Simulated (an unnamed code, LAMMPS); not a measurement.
# Glassy 60SiO2-40Na2O (mol %) (195 atoms) in motion

Aim: follow glassy 60SiO2-40Na2O (mol %) (195 atoms) for a short time with forces from DFT, then look at structure and electrons in the last frame.

Method: Kohn-Sham DFT, PBE, PAW (set soft_2), plane waves, in the unnamed code.

Report form: the programs' logs are mostly left out.

## (1) The starting structure

The cell holds 195 atoms: 39 Si, 52 Na and 104 O. Cell: a = 14.304 Å, b = 14.304 Å, c = 14.304 Å, α = 90.0°, β = 90.0°, γ = 90.0°. 195 atoms (39 Si, 52 Na, 104 O) placed at random at 2.24 g/cm³, melted at 4000 K for 10 ps at fixed volume with the Morse and Coulomb pair potential with partial charges (Pedone, Malavasi, Menziani, Cormack and Segre, J. Phys. Chem. B 110, 11780 (2006)). Quenched from 4000 K to 300 K at 20 K/ps and fixed volume, held 5 ps.

What the set-up can't give: The quench rate of 20 K/ps is orders of magnitude faster than experiment, which tends to freeze in extra defects. The network of bonds at the start is that of the classical potential that made the cell. Sampling is at Γ alone, for a cell whose shortest periodic width is 14 Å.

## (2) The classical run that made the cell

A classical potential supplies the starting structure, since it reaches far longer times than DFT.

This step: classical MD, Morse and Coulomb pair potential with partial charges (Pedone, Malavasi, Menziani, Cormack and Segre, J. Phys. Chem. B 110, 11780 (2006)) (LAMMPS 22 Jul 2025 - Update 4).

in.lmp reads:

```
# melt-quench of Si39Na52O104
units metal
atom_style charge
boundary p p p
region box block 0 14.3036 0 14.3036 0 14.3036
create_box 3 box
mass 1 28.0850   # Si
mass 2 22.9898   # Na
mass 3 15.9990   # O
create_atoms 1 random 39 160387 NULL overlap 1.5 maxtry 2000
create_atoms 2 random 52 160394 NULL overlap 1.5 maxtry 2000
create_atoms 3 random 104 160401 NULL overlap 1.5 maxtry 2000
pair_style hybrid/overlay pedone 5.5 coul/long 8.0
pair_coeff * * coul/long
pair_coeff 1 3 pedone 0.340554 2.006700 2.100000 1   # Si-O
pair_coeff 2 3 pedone 0.023363 1.763867 3.006315 5   # Na-O
pair_coeff 3 3 pedone 0.042395 1.379316 3.618701 22   # O-O
set type 1 charge 2.4
set type 2 charge 0.6
set type 3 charge -1.2
kspace_style pppm 1.0e-4
neigh_modify delay 0 every 1 check yes
thermo_style custom step time temp pe press density
thermo_modify norm yes
timestep 0.002
thermo 100
min_style cg
minimize 1e-4 1e-4 200 2000
reset_timestep 0
velocity all create 4000 160388 mom yes dist gaussian
fix lim all nve/limit 0.05
fix lan all langevin 4000 4000 0.2 160389 zero yes
thermo 500
run 1000 post no
# [... 7 lines left out ...]
fix md all nvt temp 4000 300 0.2
run 92500 post no
unfix md
thermo 1250
fix md all nvt temp 300 300 0.2
run 2500 post no
unfix md
write_dump all custom glass.dump id type xs ys zs modify sort id
```

Command:

```
$ lmp -in in.lmp -log none -nocite
```

## (3) Single point at the start

The forces at the start show how far the geometry lies from a minimum of this functional.

input.yaml reads:

```yaml
crystal:
  lattice:
    - [14.3036, 0.0, 0.0]
    - [0.0, 14.3036, 0.0]
    - [0.0, 0.0, 14.3036]
  atoms:
    - { symbol: Si, position: [0.64358, 0.62599, 0.44042] }
    - { symbol: Si, position: [0.90882, 0.63883, 0.82025] }
    - { symbol: Si, position: [0.55017, 0.19124, 0.93571] }
    - { symbol: Si, position: [0.30301, 0.02731, 0.88291] }
    - { symbol: Si, position: [0.41291, 0.19821, 0.77381] }
    - { symbol: Si, position: [0.83657, 0.68188, 0.518] }
    - { symbol: Si, position: [0.97025, 0.44869, 0.03257] }
    - { symbol: Si, position: [0.01653, 0.97426, 0.99004] }
    - { symbol: Si, position: [0.7583, 0.34094, 0.73959] }
    - { symbol: Si, position: [0.70877, 0.84119, 0.1806] }
    - { symbol: Si, position: [0.21391, 0.58795, 0.10363] }
    - { symbol: Si, position: [0.57702, 0.36568, 0.07261] }
    - { symbol: Si, position: [0.35258, 0.42445, 0.38201] }
    - { symbol: Si, position: [0.35875, 0.83455, 0.37762] }
    - { symbol: Si, position: [0.20929, 0.99813, 0.43194] }
    - { symbol: Si, position: [0.79399, 0.95017, 0.01538] }
    - { symbol: Si, position: [0.53245, 0.44431, 0.52005] }
    - { symbol: Si, position: [0.16082, 0.36432, 0.47847] }
    - { symbol: Si, position: [0.56655, 0.70994, 0.81611] }
    - { symbol: Si, position: [0.49553, 0.10813, 0.58267] }
    - { symbol: Si, position: [0.28341, 0.72606, 0.54445] }
    - { symbol: Si, position: [0.70243, 0.55, 0.80916] }
    - { symbol: Si, position: [0.71204, 0.1836, 0.59971] }
    - { symbol: Si, position: [0.62055, 0.24687, 0.24237] }
    - { symbol: Si, position: [0.00883, 0.98225, 0.37122] }
    - { symbol: Si, position: [0.36456, 0.73471, 0.18154] }
    - { symbol: Si, position: [0.71689, 0.88154, 0.81067] }
    - { symbol: Si, position: [0.89472, 0.80951, 0.68455] }
    - { symbol: Si, position: [0.78064, 0.14545, 0.11664] }
    - { symbol: Si, position: [0.00759, 0.60899, 0.18251] }
    - { symbol: Si, position: [0.06538, 0.49091, 0.83159] }
    - { symbol: Si, position: [0.75278, 0.46717, 0.00759] }
    [... 157 atom lines left out ...]
    - { symbol: O, position: [0.62464, 0.9066, 0.18784] }
    - { symbol: O, position: [0.34043, 0.55085, 0.8494] }
    - { symbol: O, position: [0.50894, 0.74592, 0.72922] }
    - { symbol: O, position: [0.97637, 0.07723, 0.42091] }
    - { symbol: O, position: [0.60814, 0.14625, 0.57813] }
    - { symbol: O, position: [0.49416, 0.23655, 0.84777] }
kpoints:
  mp_grid: { grid: [1, 1, 1] }
hamiltonian:
  xc: pbe
scf:
  occupations: { method: fermi_dirac, width: 0.078 }
output:
  forces: true
```

Command:

```
$ dft run input.yaml --threads 8 --pin off --max-ram 15872MiB --backend cpu --events-out ev --progress --plain --runs-dir out
```

Run time: 43 s. Hardware: 8 threads of Arm Neoverse V1, shared host; peak memory 5.1 GiB; 5.6 min of CPU time.

Read from the output:

```
free energy            : -161285.8038 eV
free energy per atom   : -827.1067 eV/atom
SCF cycles             : 10
r.m.s. force component : 1.241 eV/Å
longest force          : 5.885 eV/Å
Fermi energy           : 4.41 eV
```

The r.m.s. force component of 1.2 eV/Å sets the starting point.

Neighbours are counted within 3.09 Å (O-Na), 2.08 Å (O-Si).

Length of the force by element and coordination:

| element | coordination | atoms | mean length of the force (eV/Å) | spread | least | most |
| --- | --- | --- | --- | --- | --- | --- |
| Na | all | 52 | 0.753 | 0.350 | 0.241 | 1.61 |
| Na | 3 | 9 | 0.612 | 0.301 | 0.323 | 1.20 |
| Na | 4 | 18 | 0.757 | 0.343 | 0.241 | 1.37 |
| Na | 5 | 18 | 0.772 | 0.332 | 0.268 | 1.49 |
| Na | 6 | 7 | 0.878 | 0.409 | 0.490 | 1.61 |
| O | all | 104 | 2.03 | 1.16 | 0.337 | 5.89 |
| O | 2 | 15 | 1.30 | 0.596 | 0.337 | 2.09 |
| O | 3 | 30 | 1.81 | 0.832 | 0.552 | 3.98 |
| O | 4 | 34 | 2.38 | 1.33 | 0.494 | 5.77 |
| O | 5 | 19 | 2.32 | 1.29 | 0.404 | 5.89 |
| O | 6 | 6 | 2.03 | 1.02 | 0.966 | 3.80 |
| Si | all | 39 | 2.48 | 1.23 | 0.661 | 5.67 |

## (4) Dynamics at 900 K

Without a thermostat the total energy must stay constant, which tests forces and time step. The time step is 1.0 fs.

Edit input.yaml of step 3 so:

```diff
@@ -15 +15,8 @@
   forces: true
+md:
+  timestep: 1.0
+  n_steps: 120
+  ensemble: nve
+  temperature: 900
+  initial_velocities: maxwell_boltzmann
+  seed: 4978
```

Run time: 58 min. Hardware: 8 threads; peak memory 5.8 GiB.

The program notes that it switched symmetry off.

The trajectory, sampled:

```csv
time (fs),T (K),potential (meV/atom),conserved (meV/atom)
0.0,900,0.0,0.00
8.0,909,-1.2,0.00
16.0,857,5.6,0.04
24.0,727,22.3,0.06
32.0,733,21.5,0.05
40.0,852,6.2,0.03
48.0,945,-5.8,-0.02
56.0,797,13.3,0.07
64.0,805,12.2,0.02
72.0,826,9.6,0.02
80.0,800,12.8,0.02
88.0,761,18.0,0.05
96.0,806,12.1,0.04
104.0,845,7.1,0.02
112.0,871,3.7,0.02
120.0,864,4.7,0.02
```

Mean square displacement from the first frame to the last: Si 0.097 Å², Na 0.50 Å², O 0.18 Å².

The mean square displacement by time lag:

```csv
time lag (fs),Na (Å²),O (Å²),Si (Å²)
1.0,8.8e-5,1.3e-4,7.9e-5
3.0,7.9e-4,0.00112,7.0e-4
5.0,0.00220,0.00307,0.00191
8.0,0.00561,0.00758,0.00462
10.0,0.00874,0.0115,0.00689
13.0,0.0147,0.0183,0.0107
15.0,0.0194,0.0232,0.0133
18.0,0.0277,0.0309,0.0170
20.0,0.0340,0.0361,0.0193
23.0,0.0444,0.0438,0.0223
25.0,0.0520,0.0487,0.0240
28.0,0.0642,0.0560,0.0261
30.0,0.0729,0.0607,0.0272
32.0,0.0821,0.0654,0.0281
35.0,0.0965,0.0724,0.0294
37.0,0.106,0.0771,0.0302
40.0,0.122,0.0841,0.0316
42.0,0.133,0.0888,0.0326
45.0,0.149,0.0956,0.0342
47.0,0.160,0.0999,0.0355
50.0,0.178,0.106,0.0375
52.0,0.189,0.110,0.0389
55.0,0.207,0.115,0.0410
57.0,0.218,0.118,0.0425
60.0,0.236,0.122,0.0447
```

Over the second half of 120 fs the temperature averages 820 K with swings of 35 K r.m.s. The conserved energy stays within 0.12 meV/atom, peak to peak. From first frame to last Na has the largest mean square displacement, 0.50 Å² at the end; the farthest move is 1.59 Å. The count of bonds goes from 387 in the first frame to 406 in the last, by one set of cutoffs: 24 pairs passed out of them and 43 came within. The run spans 0.12 ps, too short for its means to be equilibrium values.

## (5) Local order late in the run

The g(r) is a mean over the second half; what follows it is taken at the last frame.

Bonds before and after, by the cutoffs listed below:

| pair | bonds before | bonds after | mean before (Å) | mean after (Å) | spread before (Å) | spread after (Å) |
| --- | --- | --- | --- | --- | --- | --- |
| O-Na | 231 | 250 | 2.546 | 2.552 | 0.252 | 0.265 |
| O-Si | 156 | 156 | 1.618 | 1.651 | 0.048 | 0.059 |

Density 2.24 g/cm³, 15.01 Å³ an atom.

Mean of 14 frames. Pair distribution functions g(r), in bins of 0.2 Å:

```csv
r (Å),total,O-O,O-Na,O-Si,Na-Na,Na-Si,Si-Si
1.50,0.73,0.00,0.00,3.41,0.00,0.00,0.00
1.70,2.67,0.00,0.00,12.49,0.00,0.00,0.00
1.90,0.10,0.00,0.04,0.39,0.00,0.00,0.00
2.10,0.32,0.00,1.12,0.00,0.00,0.00,0.00
2.30,0.70,0.02,2.44,0.00,0.00,0.00,0.00
2.50,1.07,1.47,2.23,0.00,0.11,0.03,0.00
2.70,1.68,4.15,1.40,0.00,0.59,0.45,0.03
2.90,0.88,1.31,0.93,0.01,0.85,1.41,0.58
3.10,0.84,0.32,0.72,0.06,1.77,2.25,4.07
3.30,0.87,0.51,0.59,0.29,2.08,2.17,2.87
3.50,0.92,0.63,0.72,0.66,1.90,2.25,0.33
3.70,0.98,0.96,0.87,1.09,1.38,1.17,0.00
3.90,1.08,0.94,0.95,1.55,1.27,1.11,0.01
4.10,1.10,0.90,0.89,1.88,1.07,0.95,0.30
4.30,1.08,0.92,1.00,1.72,0.97,0.67,0.59
4.50,0.93,0.85,1.14,0.96,0.60,0.65,1.10
4.70,0.94,0.95,1.24,0.85,0.47,0.66,0.80
4.90,1.04,1.21,1.25,0.83,0.70,0.71,0.98
5.10,1.08,1.33,1.10,0.89,0.83,0.81,1.38
5.30,1.04,1.12,1.06,0.91,0.79,0.95,1.52
5.50,0.94,0.93,0.95,0.90,0.78,1.08,1.11
5.70,0.95,0.95,0.90,0.90,1.03,1.03,1.29
5.90,0.97,0.96,0.82,0.94,1.07,1.30,1.06
6.10,0.98,0.96,0.86,0.87,1.30,1.35,1.06
6.30,1.06,1.01,1.04,1.12,1.09,1.21,0.90
6.50,1.02,0.97,0.98,1.15,1.15,1.11,0.69
6.70,1.02,1.03,1.01,1.04,1.18,0.91,0.89
6.90,1.00,0.97,1.06,1.01,0.97,0.94,0.81
```

Bonds by pair of elements; cutoffs follow the first minimum of g(r), held within bounds set by covalent radii, and pairs that aren't listed don't count as bonded:

| pair A-B | cutoff (Å) | bonds | mean length (Å) | spread (Å) | shortest (Å) | B about A | A about B |
| --- | --- | --- | --- | --- | --- | --- | --- |
| O-Na | 3.09 | 250 | 2.55 | 0.265 | 2.02 | 2.40 | 4.81 |
| O-Si | 2.16 | 156 | 1.65 | 0.059 | 1.53 | 1.5 | 4 |

How many atoms have how many bonded neighbours:

```
element  mean   2   3   4   5   6  8
     Na  4.81   0   5  15  19  12  1
      O  3.90  10  26  37  26   5  0
     Si     4   0   0  39   0   0  0
```

Bond angles, per cent of each kind in bins of 5°:

| angle (°) | O-Na-O | Na-O-Si | Na-O-Na | O-Si-O | Si-O-Si |
| --- | --- | --- | --- | --- | --- |
| 45–50 | 0.6 | 0.0 | 0.0 | 0.0 | 0.0 |
| 50–55 | 2.0 | 0.0 | 0.0 | 0.0 | 0.0 |
| 55–60 | 5.8 | 0.0 | 1.1 | 0.0 | 0.0 |
| 60–65 | 7.2 | 0.0 | 2.9 | 0.0 | 0.0 |
| 65–70 | 3.8 | 1.3 | 4.3 | 0.0 | 0.0 |
| 70–75 | 1.8 | 3.8 | 6.2 | 0.0 | 0.0 |
| 75–80 | 1.8 | 2.5 | 8.7 | 0.0 | 0.0 |
| 80–85 | 4.0 | 6.6 | 8.7 | 0.0 | 0.0 |
| 85–90 | 7.0 | 8.5 | 13.8 | 0.0 | 0.0 |
| 90–95 | 7.5 | 13.6 | 11.6 | 1.3 | 0.0 |
| 95–100 | 8.8 | 11.0 | 6.9 | 6.4 | 0.0 |
| 100–105 | 6.8 | 7.3 | 5.1 | 18.8 | 0.0 |
| 105–110 | 6.2 | 7.6 | 2.9 | 27.8 | 0.0 |
| 110–115 | 5.8 | 3.8 | 3.6 | 29.1 | 0.0 |
| 115–120 | 5.6 | 6.9 | 4.0 | 9.8 | 3.9 |
| 120–125 | 4.4 | 5.1 | 1.8 | 5.1 | 0.0 |
| 125–130 | 3.2 | 6.6 | 1.8 | 1.7 | 7.7 |
| 130–135 | 3.4 | 2.8 | 1.1 | 0.0 | 3.9 |
| 135–140 | 2.2 | 3.5 | 3.6 | 0.0 | 21.2 |
| 140–145 | 3.4 | 2.5 | 1.8 | 0.0 | 21.2 |
| 145–150 | 2.8 | 0.3 | 1.8 | 0.0 | 11.5 |
| 150–155 | 2.0 | 2.5 | 1.1 | 0.0 | 13.5 |
| 155–160 | 1.4 | 0.9 | 1.8 | 0.0 | 11.5 |
| 160–165 | 1.0 | 1.6 | 2.9 | 0.0 | 1.9 |
| 165–170 | 1.0 | 0.0 | 1.5 | 0.0 | 0.0 |
| 170–175 | 0.8 | 0.6 | 1.1 | 0.0 | 3.9 |
| 175–180 | 0.2 | 0.6 | 0.0 | 0.0 | 0.0 |

Bond angles (no mean is given where the spread exceeds 20°):

```csv
angle,count,mean (°),spread (°)
O-Na-O,503,-,-
Na-O-Si,317,-,-
Na-O-Na,276,-,-
O-Si-O,234,109,6.7
Si-O-Si,52,144,11.4
```

Oxygen atoms by the number of network formers (Si, P, Ge, B, Al, As, Ga) bound to them:

```csv
network formers bound to O,O atoms,per cent
0,0,0
1,52,50
2,52,50
```

Network units: each former by its oxygen neighbours and how many of them bridge to another former:

| former | O neighbours | bridging O | atoms |
| --- | --- | --- | --- |
| Si | 4 | 1 | 2 |
| Si | 4 | 2 | 11 |
| Si | 4 | 3 | 24 |
| Si | 4 | 4 | 2 |

Bond length by coordination (bonds to H left out):

| element | coordination | atoms | mean bond length (Å) |
| --- | --- | --- | --- |
| Na | 3 | 5 | 2.41 |
| Na | 4 | 15 | 2.51 |
| Na | 5 | 19 | 2.55 |
| Na | 6 | 12 | 2.60 |
| Na | 8 | 1 | 2.65 |
| O | 2 | 10 | 1.65 |
| O | 3 | 26 | 2.01 |
| O | 4 | 37 | 2.21 |
| O | 5 | 26 | 2.36 |
| O | 6 | 5 | 2.39 |

Rings of the network by King's shortest-path rule, up to 12 atoms, one path for each pair of neighbours; H, halogens, alkali and alkaline-earth atoms are left out, and the last column divides by all other atoms, bonded or not:

```csv
ring size (atoms),rings,per network atom
10,5,0.035
12,3,0.021
```

For some of the pairs, g(r) has its first main peak near 2.7 Å (O-O), 2.4 Å (O-Na), 1.6 Å (O-Si), 3.4 Å (Na-Na) and 3.2 Å (Si-Si). With the cutoffs above, 37 % of Na atoms have 5, 36 % of O atoms have 4 and all Si atoms have 4 bonded neighbours. 50 % of the oxygens bridge two formers (Si) and 50 % are non-bridging. The commonest Si unit has 4 oxygens, 3 of them shared with other formers (24 of 39 atoms). Rings of 10 atoms are the most common (62 % of those counted); sizes run from 10 to 12, where the search stops.

(Part 1 of 2 ends here.)

[Logs are printed without paths, hosts, clocks, repeated set-up lines and the standing remarks that a program may print on its own settings, such as how far it seeks lower states.]

[Hosts, paths, dates, database ids (printed as entryN), source tags and the programs' standing remarks are cut or masked in the printed files.]
